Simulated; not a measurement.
# BiOBr (P4/nmm): the gap up the ladder of methods, part 2 of 2

What gap does each level of theory give for BiOBr (P4/nmm), and in what time?

Density functionals, hybrids and G0W0, plane waves, PAW. Known limits of the many-body steps: finite bands, screening cutoff and k mesh; no spin-orbit coupling in G0W0.

So far. Step 5 (HSE06 on the 4×4×2 mesh): Over mesh and listed points the gap is 3.035 eV, from k = (0.000, 0.400, 0.500) to k = (0.000, 0.000, 0.500). The least direct gap found is 3.279 eV, at k = (0.000, 0.000, 0.500). On the 4×4×2 mesh alone the same run gives 3.192 eV, so that mesh misses an edge of HSE06: 3.192 − 3.035 = +0.157 eV. HSE06 against LDA: 3.035 − 2.039 = +0.996 eV.

The database entry behind the starting cell differs from later determinations by our own check (0.1 to 0.3 % short, probably kX units), so it need not match the best structure at ambient conditions.

In doubt: masses and optical values from hybrid runs of this build are listed as unsure (step 8), which bears on the screening that GW takes from such a start.

**7. G0W0@LDA, 4×4×2 mesh, 1111 empty bands, screening to 250 eV**

G0W0 replaces the xc potential by a self-energy built once from the orbitals of the start. Levels are corrected in the window of bands that the input names, at points of the mesh.

This step: G0W0 on LDA, plane waves, PAW.

The input, input.yaml:

```yaml
crystal:
  lattice:
    - [3.916, 0.0, 0.0]
    - [0.0, 3.916, 0.0]
    - [0.0, 0.0, 8.077]
  atoms:
    - { symbol: Bi, position: [0.0, 0.5, 0.154] }
    - { symbol: Bi, position: [0.5, 0.0, 0.846] }
    - { symbol: Br, position: [0.0, 0.5, 0.653] }
    - { symbol: Br, position: [0.5, 0.0, 0.347] }
    - { symbol: O, position: [0.0, 0.0, 0.0] }
    - { symbol: O, position: [0.5, 0.5, 0.0] }
kpoints:
  mp_grid: { grid: [4, 4, 2] }
hamiltonian:
  xc: lda
scf:
  occupations: { method: fixed }
gw:
  n_empty_bands: 1111
  ecut_chi: 250.0
  qp_bands: [v2, c2]
  qp_kpoints: band_edges
  screening: { model: contour_deformation }
```

The run is started by

```bash
$ dft run input.yaml --threads 3 --pin off --max-ram 64512MiB --backend cuda --events-out ev --progress --plain --runs-dir out --devices 1 --max-vram 24GiB  # rebuilt from the run's record
```

Numbers of over 12 decimals in the logs are rounded to 6 here.

Output:

```text
GPUs: using 1 of 1 available (devices: 1).
[...]
GPU FFT provider: cuFFT
GPU libraries: cuBLAS 13.8.2, cuFFT 12.4.0, cuSOLVER 12.3.4
Crystal: 6 atoms, lattice volume = 123.861 Å³
Basis set: ecut = 420 eV, 2419 PW (Γ)
Bands: 34, of which v1, the nominal top of the filled ones, is band 28 counted from 1 (27 counted from 0)
Symmetry: 16 space group operations
[...]
k-points: 12 of 32
[...]
1    30      9.6153    -9.4705    -3.9999   -13.9999  0.8087    10.1478    10.1449  root
[...]
10    27      6.4978   -19.8763     2.5936   -16.4133  0.7429     5.6116     5.6284  root
    10    28      6.4978   -19.8763     2.5936   -16.4133  0.7429     5.6116     5.6284  root
    10    29     10.5245   -10.4290    -3.8622   -14.7464  0.7990    10.9818    10.9796  root
    10    30     10.5245   -10.4290    -3.8622   -14.7464  0.7990    10.9818    10.9796  root
[key lines of the parts left out:]
SCF converged after 7 iterations
Free energy (F): -30671.888215 eV
Fermi energy:    7.174507 eV
```

It took 57 s on 1 × NVIDIA H100 80GB HBM3 (shared by 3 runs) with 3 threads of AMD EPYC 7R13 (Zen 3), shared host; peak memory 3.9 GiB; 2.2 min of CPU time.

Numbers from this step:

```yaml
bands_summed: 1139
rpa_eps_infinity_on_this_mesh_eigenvalues: 5.565, 7.516, 7.516
plane_waves_in_the_screening_matrix: 1109
g0w0_gap_over_the_corrected_points: 3.285 eV
k_of_the_valence_top: 0, -0.5, -0.5
k_of_the_conduction_bottom: 0, 0, -0.5
starting_gap_on_the_mesh: 2.159 eV
z_at_the_valence_top: 0.7527
z_at_the_conduction_bottom: 0.8045
least_direct_g0w0_gap_over_the_corrected_points: 3.487 eV
```

Over 10 of 12 irreducible mesh points the G0W0 gap is 3.285 eV, from k = (0.000, -0.500, -0.500) to k = (0.000, 0.000, -0.500). The LDA gap of this run on the mesh is 2.159 eV. The two states that bound the G0W0 gap lie that far apart at the start, so the correction of the gap is 3.285 − 2.159 = +1.126 eV.

**8. G0W0@HSE06, 4×4×2 mesh, 1111 empty bands, screening to 250 eV**

This step: G0W0 on HSE06, plane waves, PAW.

Changes to input.yaml since step 7:

```diff
@@ -15,3 +15,3 @@
 hamiltonian:
-  xc: lda
+  xc: hse06
 scf:
```

Output:

```text
GPUs: using 1 of 1 available (devices: 1).
[...]
GPU FFT provider: cuFFT
GPU libraries: cuBLAS 13.8.2, cuFFT 12.4.0, cuSOLVER 12.3.4
Crystal: 6 atoms, lattice volume = 123.861 Å³
Basis set: ecut = 420 eV, 2419 PW (Γ)
Bands: 34, of which v1, the nominal top of the filled ones, is band 28 counted from 1 (27 counted from 0)
Symmetry: 16 space group operations
[...]
k-points: 12 of 32
[...]
1    29     10.0128    -9.3088    -3.6271   -12.9744  0.8312    10.0513    10.0513  root
     1    30     10.4434    -9.0895    -3.8625   -12.9697  0.8337    10.4612    10.4612  root
[...]
10    27      5.9912   -19.9366     2.3083   -17.0327  0.7798     5.3907     5.3956  root
    10    28      5.9912   -19.9366     2.3083   -17.0327  0.7798     5.3907     5.3956  root
    10    29     11.2365    -9.9808    -3.7119   -13.7701  0.8261    11.3140    11.3139  root
    10    30     11.2365    -9.9808    -3.7119   -13.7701  0.8261    11.3140    11.3139  root
[key lines of the parts left out:]
Free energy (F): -31506.443570 eV
Fermi energy:    6.821188 eV
```

The job ended after 2.8 min (1 × NVIDIA H100 80GB HBM3 (shared by 3 runs) with 3 threads; peak memory 4.2 GiB).

This step gave:

| Property | Result |
| --- | --- |
| bands summed | 1139 |
| RPA ε∞ on this mesh (eigenvalues) | 4.287, 5.543, 5.543 |
| plane waves in the screening matrix | 1109 |
| G0W0 gap over the corrected points | 3.753 eV |
| k of the valence top | 0, -0.5, -0.5 |
| k of the conduction bottom | 0, 0, -0.5 |
| starting gap on the mesh | 3.192 eV |
| Z at the valence top | 0.7886 |
| Z at the conduction bottom | 0.8312 |
| least direct G0W0 gap over the corrected points | 3.993 eV |

Over 10 of 12 irreducible mesh points the G0W0 gap is 3.753 eV, from k = (0.000, -0.500, -0.500) to k = (0.000, 0.000, -0.500). The HSE06 gap of this run on the mesh is 3.192 eV. The two states that bound the G0W0 gap lie that far apart at the start, so the correction of the gap is 3.753 − 3.192 = +0.561 eV. G0W0@HSE06 against G0W0@LDA with 1139 bands: 3.753 − 3.285 = +0.468 eV, with the same mesh, files and cutoffs, and both edges at the same k points.

**9. G0W0@r2SCAN, 4×4×2 mesh, 1111 empty bands, screening to 250 eV**

This step: G0W0 on r2SCAN, plane waves, PAW.

Changes to input.yaml since step 8:

```diff
@@ -15,3 +15,3 @@
 hamiltonian:
-  xc: hse06
+  xc: r2scan
 scf:
```

Output:

```text
GPUs: using 1 of 1 available (devices: 1).
[...]
GPU FFT provider: cuFFT
GPU libraries: cuBLAS 13.8.2, cuFFT 12.4.0, cuSOLVER 12.3.4
Crystal: 6 atoms, lattice volume = 123.861 Å³
Basis set: ecut = 500 eV, 3133 PW (Γ), exchange–correlation on 120×120×240 points (64 copies of the dense FFT grid, shifted against one another)
Bands: 34, of which v1, the nominal top of the filled ones, is band 28 counted from 1 (27 counted from 0)
[...]
1    30     10.3339    -9.2756    -3.8961   -13.2322  0.8209    10.3944    10.3944  root
[...]
10    27      6.4677   -19.9884     2.5090   -16.6355  0.7625     5.6111     5.6238  root
    10    28      6.4677   -19.9884     2.5090   -16.6355  0.7625     5.6111     5.6238  root
    10    29     11.1175   -10.1719    -3.7525   -14.0683  0.8134    11.2617    11.2615  root
    10    30     11.1175   -10.1719    -3.7525   -14.0683  0.8134    11.2617    11.2615  root
[key lines of the parts left out:]
SCF converged after 7 iterations
Free energy (F): -31547.204791 eV
Fermi energy:    7.218562 eV
```

Wall time 83 s (1 × NVIDIA H100 80GB HBM3 (shared by 3 runs) with 3 threads); peak memory 4.2 GiB; 2.8 min of CPU time.

Numbers from this step:

```
bands summed                                    : 1139
RPA ε∞ on this mesh (eigenvalues)               : 4.638, 6.166, 6.166
plane waves in the screening matrix             : 1109
G0W0 gap over the corrected points              : 3.492 eV
k of the valence top                            : 0, -0.5, -0.5
k of the conduction bottom                      : 0, 0, -0.5
starting gap on the mesh                        : 2.678 eV
Z at the valence top                            : 0.7714
Z at the conduction bottom                      : 0.8188
least direct G0W0 gap over the corrected points : 3.732 eV
```

Over 10 of 12 irreducible mesh points the G0W0 gap is 3.492 eV, from k = (0.000, -0.500, -0.500) to k = (0.000, 0.000, -0.500). The r2SCAN gap of this run on the mesh is 2.678 eV. The two states that bound the G0W0 gap lie that far apart at the start, so the correction of the gap is 3.492 − 2.678 = +0.814 eV. G0W0@r2SCAN against G0W0@HSE06 with 1139 bands: 3.492 − 3.753 = −0.261 eV. The runs also differ in plane-wave cutoff (420 eV and 500 eV), so how much of this comes from the start alone is not known.

**10. The ladder**

Each gap is the least one over the points named; times are wall times on shared hosts, not benchmarks. A G0W0 time includes the run's own self-consistent start. Runs with listed points see these and the mesh alone, so an edge that moves elsewhere is missed. Rows marked * are further runs, not shown as steps, whose inputs differ from the G0W0 step on the same start in the columns given; solver thresholds can differ too. Symmetry makes (0.000, 0.000, 0.500) and (0.000, 0.000, -0.500) one point.

| level | mesh | files, cutoff | bands summed, screening | points | gap (eV) | valence top | conduction bottom | least direct gap (eV) | time |
| --- | --- | --- | --- | --- | --- | --- | --- | --- | --- |
| LDA | 6×6×4 | soft_2 PAW, 420 eV | - | mesh and path | 2.039 | (0.000, 0.400, 0.500) | (0.000, 0.000, 0.400) | 2.214 | 2.9 s |
| LDA+SOC | 6×6×4 | soft_2 PAW, 420 eV | - | mesh and listed points | 1.698 | (0.000, 0.400, 0.500) | (0.000, 0.000, 0.400) | 1.838 | 5.2 s |
| r2SCAN | 6×6×4 | soft_2 PAW, 500 eV | - | mesh and listed points | 2.546 | (0.000, 0.400, 0.500) | (0.000, 0.000, 0.500) | 2.760 | 3.5 s |
| HSE06 | 4×4×2 | soft_2 PAW, 420 eV | - | mesh and listed points | 3.035 | (0.000, 0.400, 0.500) | (0.000, 0.000, 0.500) | 3.279 | 9.5 s |
| PBE0 | 4×4×2 | soft_2 PAW, 420 eV | - | mesh and listed points | 3.708 | (0.000, 0.400, 0.500) | (0.000, 0.000, 0.500) | 3.959 | 34 s |
| G0W0@LDA* | 4×4×2 | soft_2 PAW, 420 eV | 210, 75 eV | 10 of 12 irreducible mesh points | 3.028 | (0.000, -0.500, 0.000) | (0.000, 0.000, -0.500) | 3.276 | 7.2 s |
| G0W0@LDA* | 4×4×2 | soft_2 PAW, 420 eV | 544, 150 eV | 10 of 12 irreducible mesh points | 3.197 | (0.000, -0.500, -0.500) | (0.000, 0.000, -0.500) | 3.428 | 15 s |
| G0W0@LDA | 4×4×2 | soft_2 PAW, 420 eV | 1139, 250 eV | 10 of 12 irreducible mesh points | 3.285 | (0.000, -0.500, -0.500) | (0.000, 0.000, -0.500) | 3.487 | 57 s |
| G0W0@HSE06 | 4×4×2 | soft_2 PAW, 420 eV | 1139, 250 eV | 10 of 12 irreducible mesh points | 3.753 | (0.000, -0.500, -0.500) | (0.000, 0.000, -0.500) | 3.993 | 2.8 min |
| G0W0@r2SCAN | 4×4×2 | soft_2 PAW, 500 eV | 1139, 250 eV | 10 of 12 irreducible mesh points | 3.492 | (0.000, -0.500, -0.500) | (0.000, 0.000, -0.500) | 3.732 | 83 s |

**11. Results**

| Item | Value |
| --- | --- |
| LDA, over mesh and path | 2.039 eV |
| LDA+SOC, over mesh and listed points | 1.698 eV |
| r2SCAN, over mesh and listed points | 2.546 eV |
| HSE06, over mesh and listed points | 3.035 eV |
| PBE0, over mesh and listed points | 3.708 eV |
| G0W0@LDA (1139 bands, 4×4×2), over 10 of 12 irreducible mesh points | 3.285 eV |
| G0W0@HSE06, over 10 of 12 irreducible mesh points | 3.753 eV |
| G0W0@r2SCAN, over 10 of 12 irreducible mesh points | 3.492 eV |
| known limits | finite bands, screening cutoff and k mesh; no spin-orbit coupling in G0W0 |

**Reading.** The rows run from 1.698 eV (LDA+SOC) to 3.753 eV (G0W0@HSE06). They differ in mesh, plane-wave cutoff, bands and screening cutoff of G0W0 and the points over which the gap was sought as well as in level, so only pairs that share these are like for like. LDA+SOC against LDA: 1.698 − 2.039 = −0.341 eV, with the same mesh, set of files (read in its fully relativistic form for the spin-orbit run) and cutoff, and both edges at the same k points. The spin-orbit run sees mesh and listed points alone, so its gap is an upper bound: the coupling can move an edge off these points, and the change over the zone, its sign included where it is small, is not known. PBE0 against HSE06: 3.708 − 3.035 = +0.673 eV, with the same mesh, files and cutoff, and both edges at the same k points. G0W0@HSE06 against G0W0@LDA with 1139 bands: 3.753 − 3.285 = +0.468 eV, with the same mesh, files and cutoffs, and both edges at the same k points. G0W0@LDA (1139 bands, 4×4×2) moves the gap of its own start on the mesh by 3.285 − 2.159 = +1.126 eV, between the same two levels. Over mesh and path, LDA puts the valence top at k = (0.000, 0.400, 0.500) and conduction bottom at k = (0.000, 0.000, 0.400), where no G0W0 correction was computed. The G0W0 gap over the whole zone is therefore not known from this run; at its settings it can only be equal to or under the 3.285 eV found, and no correction is carried over from another point. For the start itself the gap is 2.039 eV over mesh and path and 2.159 eV on the mesh of the G0W0 run, in runs that differ in mesh (6×6×4 and 4×4×2). G0W0@HSE06 moves the gap of its own start on the mesh by 3.753 − 3.192 = +0.561 eV, between the same two levels. Over mesh and listed points, HSE06 puts the valence top at k = (0.000, 0.400, 0.500), where no G0W0 correction was computed. The G0W0 gap over the whole zone is therefore not known from this run; at its settings it can only be equal to or under the 3.753 eV found, and no correction is carried over from another point. For the start itself the gap is 3.035 eV over mesh and listed points and 3.192 eV on the mesh of the G0W0 run. G0W0@r2SCAN moves the gap of its own start on the mesh by 3.492 − 2.678 = +0.814 eV, between the same two levels. Over mesh and listed points, r2SCAN puts the valence top at k = (0.000, 0.400, 0.500), where no G0W0 correction was computed. The G0W0 gap over the whole zone is therefore not known from this run; at its settings it can only be equal to or under the 3.492 eV found, and no correction is carried over from another point. For the start itself the gap is 2.546 eV over mesh and listed points and 2.678 eV on the mesh of the G0W0 run, in runs that differ in mesh (6×6×4 and 4×4×2). What spin-orbit coupling does to the G0W0 levels was not computed, so no sum with the G0W0 gap is formed. For G0W0@LDA: from 210 bands and 75 eV to 1139 bands and 250 eV the gap moves by 3.285 − 3.028 = +0.257 eV (rung by rung 3.028, 3.197, 3.285 eV); bands and screening cutoff rise together, so their parts are not told apart. The states that bound the gap change along the series, so no limit is drawn and it is not known. The other G0W0 rows are shown at one basis each (1139 bands), so their distance from the limit is not known here. The G0W0 runs are scalar-relativistic. No pair of G0W0 runs that differ in the mesh alone is shown (4×4×2 is a supercell whose nearest images lie 16 Å apart), so the error from the mesh is not known here. G0W0@LDA runs of this series with other atomic data on the same mesh, not shown as steps, give 3.319 eV (hard PAW, 930 eV, 1693 bands, screening to 325 eV); where bands and cutoffs differ too, the part of the files is not isolated.

[Paths, hosts, dates, memory and timing lines, banners, echoed tables and standing remarks are left out of the program output.]

[Logs are printed without paths, hosts, clocks, repeated set-up lines and the standing remarks that a program may print on its own settings, such as how far it seeks lower states.]

[Runs of the session that timed out or met a known fault of the program may be left out.]

[Cells called generated may have been cut or substituted from an entry of the Crystallography Open Database or the Materials Project.]

[Hosts, paths, dates, database ids (printed as entryN), source tags and the programs' standing remarks are cut or masked in the printed files.]

[Where an RPA ε∞ is given, it is that of the G0W0 mesh and is not shown converged in it. Names of k-points follow the symmetry that the program found, which can be lower than the space group named. Band edges on a path are those of the sampled points; other points can move an edge, and change direct to indirect where valleys lie close.]

[Hybrid gaps are those of their k-mesh and are not shown converged in it.]
